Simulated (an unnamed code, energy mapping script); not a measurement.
## EuZn2As2: exchange couplings from total energies

Aim: the exchange couplings of EuZn2As2 from the energies of a few collinear orders, and the ordering temperature that they give.

Program: the unnamed code. Level of theory: PBE with U = 3.96 eV on Eu f, ortho-atomic projectors; plane waves, U on orthogonalised atomic orbitals unless named otherwise, collinear spin, no spin–orbit coupling. Results are calculated unless marked as measured.

Most raw output is cut from this account.

**1. Set-up**

The structure is trigonal, space group P-3m1 (No. 164). The conventional cell has a = 4.207 Å, b = 4.207 Å, c = 7.088 Å, α = 90.00°, β = 90.00°, γ = 120.00°. Nearest to Eu lie 6 As at 3.08 Å. Nearest to Zn lie 4 As at 2.53 to 2.59 Å. Nearest to As lie 4 Zn at 2.53 to 2.59 Å and 3 Eu at 3.08 Å. Farther neighbours are not listed.

The cell comes from a database of computed structures, and need not be the one that the compound takes in experiment.

The U corrects the self-interaction that lets semilocal functionals spread d and f electrons too far. Its value here is typed, not computed.

**2. A run to fix the orbital filling**

A corrected shell can settle in several orbital fillings. One parallel run, with an occupation width a fifth wider than the orders use, therefore is to supply the occupation matrices. All orders start from them.

Contents of input.yaml:

```yaml
crystal:
  lattice:
    - [4.207007071, 0.0, 0.0]
    - [-2.103503536, 3.643374997, 0.0]
    - [0.0, 0.0, 7.087597453]
  atoms:
    - { symbol: Eu, position: [0.0, 0.0, 0.0], spin: 7.0 }
    - { symbol: Zn, position: [0.666666667, 0.333333333, 0.36750673] }
    - { symbol: Zn, position: [0.333333333, 0.666666667, 0.63249327] }
    - { symbol: As, position: [0.666666667, 0.333333333, 0.73305313] }
    - { symbol: As, position: [0.333333333, 0.666666667, 0.26694687] }
magnetization:
  spin_polarized: true
kpoints:
  mp_grid: { grid: [9, 9, 5] }
hamiltonian:
  xc: pbe
  hubbard:
    sites: [{ species: Eu, l: f, u_eff: 3.96 }]
    projectors: ortho-atomic
scf:
  occupations: { method: fermi_dirac, width: 0.12 }
output:
  eigenvalues: true
```

Started as:

```console
$ dft run input.yaml --threads 4 --pin off --max-ram 8192MiB --backend cpu --events-out ev --progress --plain --runs-dir out
```

The job ended after 27 s (4 threads of Arm Neoverse V1, shared host; peak memory 0.75 GiB; 1.7 min of CPU time).

Read from the output:

```
final state                       : ferromagnetic
electrons in the corrected shells : 6.944 e
largest moment                    : 6.872 μB
```

**3. Parallel start in cell A (10 atoms)**

The parallel order is the zero of energy for this cell and mesh.

Contents of input.yaml:

```yaml
crystal:
  lattice:
    - [-4.207007071, 0.0, 0.0]
    - [0.0, 0.0, -7.087597453]
    - [1.0e-09, -7.286749994, 0.0]
  atoms:
    - { symbol: Eu, position: [0.5, 0.0, 0.5], spin: 7.0 }
    - { symbol: Eu, position: [0.0, 0.0, 0.0], spin: 7.0 }
    - { symbol: Zn, position: [0.0, 0.63249327, 0.333333334] }
    - { symbol: Zn, position: [0.499999999, 0.63249327, 0.833333334] }
    - { symbol: Zn, position: [0.500000001, 0.36750673, 0.166666666] }
    - { symbol: Zn, position: [0.0, 0.36750673, 0.666666666] }
    - { symbol: As, position: [0.0, 0.26694687, 0.333333334] }
    - { symbol: As, position: [0.499999999, 0.26694687, 0.833333334] }
    - { symbol: As, position: [0.500000001, 0.73305313, 0.166666666] }
    - { symbol: As, position: [0.0, 0.73305313, 0.666666666] }
magnetization:
  spin_polarized: true
kpoints:
  mp_grid: { grid: [8, 5, 5] }
hamiltonian:
  xc: pbe
  hubbard:
    sites:
      - { species: Eu, l: f, u_eff: 3.96 }
      - { site: 0, l: f, u_eff: 3.96, starting_ns: [{ spin: up, occupation_matrix: eu1_major }, { spin: down, occupation_matrix: eu1_minor }] }
      - { site: 1, l: f, u_eff: 3.96, starting_ns: [{ spin: up, occupation_matrix: eu1_major }, { spin: down, occupation_matrix: eu1_minor }] }
    projectors: ortho-atomic
    occupation_matrices:
      eu1_major:
        matrix:
          - [0.993, 0.0, 0.0, 0.0, 0.0, 0.0, 0.002]
          - [0.0, 0.989, 0.0, 0.0, -0.004, 0.0, 0.0]
          - [0.0, 0.0, 0.989, -0.004, 0.0, 0.0, 0.0]
          - [0.0, 0.0, -0.004, 0.989, 0.0, 0.0, 0.0]
          - [0.0, -0.004, 0.0, 0.0, 0.989, 0.0, 0.0]
          - [0.0, 0.0, 0.0, 0.0, 0.0, 0.993, 0.0]
          - [0.002, 0.0, 0.0, 0.0, 0.0, 0.0, 0.988]
      eu1_minor:
        matrix:
          - [0.002, 0.0, 0.0, 0.0, 0.0, 0.0, -0.001]
          - [0.0, 0.002, 0.0, 0.0, 0.0, 0.0, 0.0]
          - [0.0, 0.0, 0.002, 0.0, 0.0, 0.0, 0.0]
          - [0.0, 0.0, 0.0, 0.003, 0.0, 0.0, 0.0]
          - [0.0, 0.0, 0.0, 0.0, 0.003, 0.0, 0.0]
          - [0.0, 0.0, 0.0, 0.0, 0.0, 0.001, 0.0]
          - [-0.001, 0.0, 0.0, 0.0, 0.0, 0.0, 0.002]
scf:
  occupations: { method: fermi_dirac, width: 0.1 }
output:
  eigenvalues: true
```

The job ended after 89 s (4 threads; peak memory 2.4 GiB; 5.8 min of CPU time).

Spin moment in the sphere by atom:

| atom | spin moment in the sphere (μB) |
| --- | --- |
| Eu1 | 6.87 |
| Eu2 | 6.87 |
| Zn3 | 0.00 |
| Zn4 | 0.00 |
| Zn5 | 0.00 |
| Zn6 | 0.00 |
| As7 | -0.03 |
| As8 | -0.03 |
| As9 | -0.03 |
| As10 | -0.03 |

The run ends ferromagnetic.

**4. Compensated +− start in cell A (10 atoms)**

This order reverses 4 of the 6 neighbours at 4.21 Å and 0 of the 2 neighbours at 7.09 Å, counted for an average magnetic atom.

Changes to input.yaml since step 3:

```diff
@@ -7,3 +7,3 @@
     - { symbol: Eu, position: [0.5, 0.0, 0.5], spin: 7.0 }
-    - { symbol: Eu, position: [0.0, 0.0, 0.0], spin: 7.0 }
+    - { symbol: Eu, position: [0.0, 0.0, 0.0], spin: -7.0 }
     - { symbol: Zn, position: [0.0, 0.63249327, 0.333333334] }
@@ -26,3 +26,3 @@
       - { site: 0, l: f, u_eff: 3.96, starting_ns: [{ spin: up, occupation_matrix: eu1_major }, { spin: down, occupation_matrix: eu1_minor }] }
-      - { site: 1, l: f, u_eff: 3.96, starting_ns: [{ spin: up, occupation_matrix: eu1_major }, { spin: down, occupation_matrix: eu1_minor }] }
+      - { site: 1, l: f, u_eff: 3.96, starting_ns: [{ spin: up, occupation_matrix: eu1_minor }, { spin: down, occupation_matrix: eu1_major }] }
     projectors: ortho-atomic
```

Elapsed: 39 s, on 4 threads; peak memory 2.2 GiB.

Spin moment in the sphere by atom:

```csv
atom,spin moment in the sphere (μB)
Eu1,6.87
Eu2,-6.87
Zn3,0.00
Zn4,0.00
Zn5,0.00
Zn6,0.00
As7,0.00
As8,0.00
As9,0.00
As10,0.00
```

The run ends antiferromagnetic, 6.31 meV a magnetic atom above the parallel order of its cell (energies taken at zero occupation width, not the printed F).

**5. Run 3 (parallel; cell B, 10 atoms)**

The parallel order again, as the reference for this cell.

This run holds the same structure in another cell (b 7.088 → 7.287 Å, c 7.287 → 8.242 Å, α 90.0 → 116.2°, β 90.0 → 104.8°).

Contents of input.yaml:

```yaml
crystal:
  lattice:
    - [-4.207007071, 0.0, 0.0]
    - [-1.0e-09, 7.286749994, 0.0]
    - [2.103503536, -3.643374997, -7.087597453]
  atoms:
    - { symbol: Eu, position: [0.0, 0.0, 0.0], spin: 7.0 }
    - { symbol: Eu, position: [0.5, 0.5, 0.0], spin: 7.0 }
    - { symbol: Zn, position: [0.316246634, 0.982913302, 0.63249327] }
    - { symbol: Zn, position: [0.816246635, 0.482913302, 0.63249327] }
    - { symbol: Zn, position: [0.683753366, 0.017086698, 0.36750673] }
    - { symbol: Zn, position: [0.183753365, 0.517086698, 0.36750673] }
    - { symbol: As, position: [0.133473434, 0.800140101, 0.26694687] }
    - { symbol: As, position: [0.633473435, 0.300140102, 0.26694687] }
    - { symbol: As, position: [0.866526565, 0.199859898, 0.73305313] }
    - { symbol: As, position: [0.366526565, 0.699859898, 0.73305313] }
magnetization:
  spin_polarized: true
kpoints:
  mp_grid: { grid: [8, 5, 8] }
hamiltonian:
  xc: pbe
  hubbard:
    sites:
      - { species: Eu, l: f, u_eff: 3.96 }
      - { site: 0, l: f, u_eff: 3.96, starting_ns: [{ spin: up, occupation_matrix: eu1_major }, { spin: down, occupation_matrix: eu1_minor }] }
      - { site: 1, l: f, u_eff: 3.96, starting_ns: [{ spin: up, occupation_matrix: eu1_major }, { spin: down, occupation_matrix: eu1_minor }] }
    projectors: ortho-atomic
    occupation_matrices:
      eu1_major:
        matrix:
          - [0.993, 0.0, 0.0, 0.0, 0.0, 0.0, 0.002]
          - [0.0, 0.989, 0.0, 0.0, -0.004, 0.0, 0.0]
          - [0.0, 0.0, 0.989, -0.004, 0.0, 0.0, 0.0]
          - [0.0, 0.0, -0.004, 0.989, 0.0, 0.0, 0.0]
          - [0.0, -0.004, 0.0, 0.0, 0.989, 0.0, 0.0]
          - [0.0, 0.0, 0.0, 0.0, 0.0, 0.993, 0.0]
          - [0.002, 0.0, 0.0, 0.0, 0.0, 0.0, 0.988]
      eu1_minor:
        matrix:
          - [0.002, 0.0, 0.0, 0.0, 0.0, 0.0, -0.001]
          - [0.0, 0.002, 0.0, 0.0, 0.0, 0.0, 0.0]
          - [0.0, 0.0, 0.002, 0.0, 0.0, 0.0, 0.0]
          - [0.0, 0.0, 0.0, 0.003, 0.0, 0.0, 0.0]
          - [0.0, 0.0, 0.0, 0.0, 0.003, 0.0, 0.0]
          - [0.0, 0.0, 0.0, 0.0, 0.0, 0.001, 0.0]
          - [-0.001, 0.0, 0.0, 0.0, 0.0, 0.0, 0.002]
scf:
  occupations: { method: fermi_dirac, width: 0.1 }
output:
  eigenvalues: true
```

It took 2 min on 4 threads; peak memory 3.1 GiB.

The run ends ferromagnetic. For each magnetic atom its energy differs from the parallel run of the first cell by -0.05 meV, an error that one common reference would have brought in.

**6. Order 4: compensated +−, cell B of 10 atoms**

This order reverses 4 of the 6 neighbours at 4.21 Å and 2 of the 2 neighbours at 7.09 Å, counted for an average magnetic atom.

Changes to input.yaml since step 5:

```diff
@@ -7,3 +7,3 @@
     - { symbol: Eu, position: [0.0, 0.0, 0.0], spin: 7.0 }
-    - { symbol: Eu, position: [0.5, 0.5, 0.0], spin: 7.0 }
+    - { symbol: Eu, position: [0.5, 0.5, 0.0], spin: -7.0 }
     - { symbol: Zn, position: [0.316246634, 0.982913302, 0.63249327] }
@@ -26,3 +26,3 @@
       - { site: 0, l: f, u_eff: 3.96, starting_ns: [{ spin: up, occupation_matrix: eu1_major }, { spin: down, occupation_matrix: eu1_minor }] }
-      - { site: 1, l: f, u_eff: 3.96, starting_ns: [{ spin: up, occupation_matrix: eu1_major }, { spin: down, occupation_matrix: eu1_minor }] }
+      - { site: 1, l: f, u_eff: 3.96, starting_ns: [{ spin: up, occupation_matrix: eu1_minor }, { spin: down, occupation_matrix: eu1_major }] }
     projectors: ortho-atomic
```

Run time: 99 s. Hardware: 4 threads; peak memory 3.1 GiB.

The run ends antiferromagnetic, 6.75 meV a magnetic atom above the parallel order of its cell (energies taken at zero occupation width, not the printed F).

**7. Parallel start in cell C (10 atoms)**

This run holds the same structure in another cell (b 7.287 → 4.207 Å, c 8.242 → 14.175 Å, α 116.2 → 90.0°, β 104.8 → 90.0°, γ 90.0 → 120.0°).

Contents of input.yaml:

```yaml
crystal:
  lattice:
    - [4.207007071, 0.0, 0.0]
    - [-2.103503536, 3.643374997, 0.0]
    - [0.0, 0.0, 14.175194906]
  atoms:
    - { symbol: Eu, position: [0.0, 0.0, 0.0], spin: 7.0 }
    - { symbol: Eu, position: [0.0, 0.0, 0.5], spin: 7.0 }
    - { symbol: Zn, position: [0.666666667, 0.333333333, 0.183753365] }
    - { symbol: Zn, position: [0.666666667, 0.333333333, 0.683753365] }
    - { symbol: Zn, position: [0.333333333, 0.666666667, 0.316246635] }
    - { symbol: Zn, position: [0.333333333, 0.666666667, 0.816246635] }
    - { symbol: As, position: [0.666666667, 0.333333333, 0.366526565] }
    - { symbol: As, position: [0.666666667, 0.333333333, 0.866526565] }
    - { symbol: As, position: [0.333333333, 0.666666667, 0.133473435] }
    - { symbol: As, position: [0.333333333, 0.666666667, 0.633473435] }
magnetization:
  spin_polarized: true
kpoints:
  mp_grid: { grid: [9, 9, 3] }
hamiltonian:
  xc: pbe
  hubbard:
    sites:
      - { species: Eu, l: f, u_eff: 3.96 }
      - { site: 0, l: f, u_eff: 3.96, starting_ns: [{ spin: up, occupation_matrix: eu1_major }, { spin: down, occupation_matrix: eu1_minor }] }
      - { site: 1, l: f, u_eff: 3.96, starting_ns: [{ spin: up, occupation_matrix: eu1_major }, { spin: down, occupation_matrix: eu1_minor }] }
    projectors: ortho-atomic
    occupation_matrices:
      eu1_major:
        matrix:
          - [0.993, 0.0, 0.0, 0.0, 0.0, 0.0, 0.002]
          - [0.0, 0.989, 0.0, 0.0, -0.004, 0.0, 0.0]
          - [0.0, 0.0, 0.989, -0.004, 0.0, 0.0, 0.0]
          - [0.0, 0.0, -0.004, 0.989, 0.0, 0.0, 0.0]
          - [0.0, -0.004, 0.0, 0.0, 0.989, 0.0, 0.0]
          - [0.0, 0.0, 0.0, 0.0, 0.0, 0.993, 0.0]
          - [0.002, 0.0, 0.0, 0.0, 0.0, 0.0, 0.988]
      eu1_minor:
        matrix:
          - [0.002, 0.0, 0.0, 0.0, 0.0, 0.0, -0.001]
          - [0.0, 0.002, 0.0, 0.0, 0.0, 0.0, 0.0]
          - [0.0, 0.0, 0.002, 0.0, 0.0, 0.0, 0.0]
          - [0.0, 0.0, 0.0, 0.003, 0.0, 0.0, 0.0]
          - [0.0, 0.0, 0.0, 0.0, 0.003, 0.0, 0.0]
          - [0.0, 0.0, 0.0, 0.0, 0.0, 0.001, 0.0]
          - [-0.001, 0.0, 0.0, 0.0, 0.0, 0.0, 0.002]
scf:
  occupations: { method: fermi_dirac, width: 0.1 }
output:
  eigenvalues: true
```

The job ended after 42 s (4 threads; peak memory 1.5 GiB; 2.7 min of CPU time).

The run ends ferromagnetic. For each magnetic atom its energy differs from the parallel run of the first cell by 0.66 meV, an error that one common reference would have brought in.

**8. Order 6: compensated +−, cell C of 10 atoms**

This order reverses 0 of the 6 neighbours at 4.21 Å and 2 of the 2 neighbours at 7.09 Å, counted for an average magnetic atom.

Changes to input.yaml since step 7:

```diff
@@ -7,3 +7,3 @@
     - { symbol: Eu, position: [0.0, 0.0, 0.0], spin: 7.0 }
-    - { symbol: Eu, position: [0.0, 0.0, 0.5], spin: 7.0 }
+    - { symbol: Eu, position: [0.0, 0.0, 0.5], spin: -7.0 }
     - { symbol: Zn, position: [0.666666667, 0.333333333, 0.183753365] }
@@ -26,3 +26,3 @@
       - { site: 0, l: f, u_eff: 3.96, starting_ns: [{ spin: up, occupation_matrix: eu1_major }, { spin: down, occupation_matrix: eu1_minor }] }
-      - { site: 1, l: f, u_eff: 3.96, starting_ns: [{ spin: up, occupation_matrix: eu1_major }, { spin: down, occupation_matrix: eu1_minor }] }
+      - { site: 1, l: f, u_eff: 3.96, starting_ns: [{ spin: up, occupation_matrix: eu1_minor }, { spin: down, occupation_matrix: eu1_major }] }
     projectors: ortho-atomic
```

It took 18 s on 4 threads; peak memory 1.5 GiB.

The run ends antiferromagnetic, 0.43 meV a magnetic atom above the parallel order of its cell (energies taken at zero occupation width, not the printed F).

(Part 1 of 2 ends here.)

[Logs and program files are shortened in this print: banners, set-up blocks, solver, clock and traceback lines can be left out without a mark of their own.]

[Logs are printed without paths, hosts, clocks, repeated set-up lines and the standing remarks that a program may print on its own settings, such as how far it seeks lower states.]

[Hosts, paths, dates, database ids (printed as entryN), source tags and the programs' standing remarks are cut or masked in the printed files.]

[Where a cell is said to come from a database of computed structures, the database is the Materials Project.]
